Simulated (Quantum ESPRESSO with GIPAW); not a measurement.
# 25Mg shielding of MgF2 (Sellaite) under strain

GIPAW runs (PBEsol, plane-wave PAW from pslibrary 1.0.0 recipes, cutoffs 65 and 390 Ry, one 4×4×6 mesh for all shielding runs; Quantum ESPRESSO with GIPAW, a patched development version; no spin-orbit coupling, no macroscopic shape term) on MgF2 (Sellaite), space group P4_2/mnm before straining. The cell below is strained equally along all axes, and the atoms are relaxed in pw.x at each strain, zero included.

```
Mg F
1.0
     4.62500    0.00000    0.00000
     0.00000    4.62500    0.00000
     0.00000    0.00000    3.05200
Mg F
2 4
Direct
  0.50000 0.50000 0.50000
  0.00000 0.00000 0.00000
  0.80300 0.19700 0.50000
  0.69700 0.69700 0.00000
  0.19700 0.80300 0.50000
  0.30300 0.30300 0.00000
```

The cell is an entry of the Crystallography Open Database.

The bonds are those of Mg (atom 1; MgF6). One row is withheld.

```
strain (%)  mean bond (Å)  σ_iso Mg (ppm)  σ_iso F (ppm)  span Mg (ppm)
        -2         1.9529          549.95         343.72           14.1
      -1.5         1.9627          552.02         344.90           14.2
        -1         1.9724          554.05         346.04           14.5
         0         1.9921          558.00         348.30           14.5
      +0.5         2.0019               ?              ?              ?
        +1         2.0117          561.82         350.46           14.7
        +2         2.0310          565.45         352.51           15.1
```

**Task.** Fit σ_iso of Mg against strain, judge whether a straight line is enough, and predict the withheld row at +0.5 %.

1. With n = 6: Σx = -1.500, Σy = 3341.29, Σx² = 12.2500, Σxy = -789.260.

2. Slope b = (nΣxy − ΣxΣy)/(nΣx² − (Σx)²) = 3.88 ppm per %, intercept a = (Σy − bΣx)/n = 557.85 ppm.

3. Residuals (run less line), in the order of the table: -0.14, -0.01, +0.08, +0.15, +0.09, -0.16 ppm. They bend in one sense; the largest is 1.0 % of the range of σ, so a line serves for most purposes and a parabola takes up the rest: σ = 558.01 + 3.877 x − 0.076 x², with residuals of 0.01 ppm or less.

4. At +0.5 % (inside the fitted range) the line gives 559.79 ppm and the parabola 559.93 ppm.

5. The run gives:

```
strain (%)  mean bond (Å)  σ_iso Mg (ppm)  σ_iso F (ppm)  span Mg (ppm)
      +0.5         2.0019          559.93         349.39           14.5
```

Prediction less run: the line misses by -0.14 ppm, the parabola hits it to the digits shown. By the parabola, a strain of +1 % changes σ of Mg by +3.80 ppm and one of −1 % by -3.95 ppm; the mean slope is +3.88 ppm per %, or 2.0 ppm for 0.01 Å of mean bond length. The shift moves the opposite way, scaled by the slope of a reference line. Over the table σ of F goes from 343.72 to 352.51 ppm. Zero strain is the database's lattice with relaxed atoms, not this functional's rest cell, and neither cutoff nor mesh was tested for the slopes. The omitted shape term, common to all sites, changes with strain too. This build of gipaw.x prints that it is not audited and that its numbers are no references by themselves. The relaxations ran on cheaper settings and stop at small residual forces, which adds noise that small residuals can't be told from. 25Mg is quadrupolar, so a real line also moves with the field gradient, which is not computed here.

Wall times in the study that this comes from, which may hold more runs than are used here (PBEsol, MgF2, 6 atoms, k-mesh 4×4×6, cutoff 65 Ry), all on 4 MPI ranks of Arm Neoverse V1, shared host:

| program | run | runs | wall time |
| --- | --- | --- | --- |
| Quantum ESPRESSO's pw.x | SCF | 7 | 12 to 13 s each |
| Quantum ESPRESSO's gipaw.x | NMR shieldings | 7 | 4 to 4.2 min each |

Each time is that of one step. Some steps read the files of earlier runs, which need not all be listed here.

[Banner, clock, file and message-heading lines were taken out of the pw.x and gipaw.x logs.]

[Logs are printed without paths, hosts, clocks, repeated set-up lines and the standing remarks that a program may print on its own settings, such as how far it seeks lower states.]

[Hosts, paths, dates, database ids (printed as entryN), source tags and the programs' standing remarks are cut or masked in the printed files.]

[This study's Quantum ESPRESSO runs used a patched development version (8.0dev).]
